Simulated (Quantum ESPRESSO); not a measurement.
**SnTe (Fm-3m): modes at Γ and the response to a field**

The structure is cubic, space group Fm-3m (No. 225). Conventional cell: a = 6.230 Å, b = 6.230 Å, c = 6.230 Å, α = 90.00°, β = 90.00°, γ = 90.00°. Nearest to Sn lie 6 Te at 3.11 Å. Te has 6 Sn at 3.11 Å nearest. Farther neighbours and most contacts between anions are not listed.

```yaml
method: DFT LDA, scalar-relativistic, plane waves, GBRV ultrasoft pseudopotentials
program: Quantum ESPRESSO 7.5
settings_of_one_run: cutoff 40 Ry, 8×8×8 k-mesh, fixed occupations, response threshold 1.00e-18, field response on, q point (0, 0, 0)
notes: The database entry behind the starting cell differs from later determinations by our own check (about 0.3 % short). The field response is not converged in its k mesh. No static dielectric constant is given: the sum that dynmat.x prints leaves out imaginary modes and those under about 10 cm⁻¹. The lowest optical mode, 3.1 cm⁻¹, is so soft that its value and sign are not settled by this run. ε∞, the Born charges and what follows from them are probably not converged in the k mesh. Left out of this account: PBE with GBRV ultrasoft, since it is gradient-corrected and no frozen-mode check or second program bears its response out. What is said of the levels holds for those shown. These are harmonic frequencies at zero temperature: anharmonic shifts and linewidths and thermal expansion are left out. Spin-orbit coupling is left out, which can matter for the heavy elements here.
space_group_after_relaxation: Fm-3m
volume_per_atom: 30.2 Å³
gap_on_the_k_mesh: 0.263 eV
highest_optical_zone_centre_mode_no_lo_to_term: 3.06 cm⁻¹
highest_mode_moved_by_the_lo_to_term_probably_not_converged_in_the_k_mesh: 108.6 cm⁻¹
mean_high_frequency_dielectric_constant_probably_not_converged_in_the_k_mesh: 89.7
largest_born_charge_in_size_third_of_the_trace_probably_not_converged_in_the_k_mesh: 8.96 e
imaginary_optical_modes_at_the_zone_centre_no_q_mesh_in_this_session: none
```

At the LDA level the optical modes of SnTe (Fm-3m) at the zone centre (no LO-TO term) lie at 3 cm⁻¹. Along the directions run, the highest mode that the macroscopic field moves lies at 109 cm⁻¹.

Measured cost of this study's runs, whether or not they are used above (LDA, SnTe, 2 atoms, cutoff 40 Ry), on shared hosts:

| program | run | k-mesh | hardware | runs | wall time |
| --- | --- | --- | --- | --- | --- |
| Quantum ESPRESSO's pw.x | SCF | 6×6×6 | 4 MPI ranks of Arm Neoverse N1 | 1 | 7.8 s |
| Quantum ESPRESSO's pw.x | cell relaxation | 8×8×8 | 4 MPI ranks of Arm Neoverse N1 | 2 | 49 to 54 s each |
| Quantum ESPRESSO's pw.x | SCF | 8×8×8 | 4 MPI ranks of Arm Neoverse N1 | 2 | 12 to 19 s each |
| Quantum ESPRESSO's ph.x | phonons by linear response | 8×8×8 | 4 MPI ranks of Arm Neoverse N1 | 1 | 3.5 min |
| Quantum ESPRESSO's dynmat.x | zone-centre modes, IR and Raman | 8×8×8 | 1 thread of Arm Neoverse N1 | 2 | 0.49 s each |

Each time is that of one step. Some steps read the files of earlier runs, which need not all be listed here.

[Host names and launcher messages were left out of these logs when they were recorded.]

[Logs are printed without paths, hosts, clocks, repeated set-up lines and the standing remarks that a program may print on its own settings, such as how far it seeks lower states.]

[Hosts, paths, dates, database ids (printed as entryN), source tags and the programs' standing remarks are cut or masked in the printed files.]
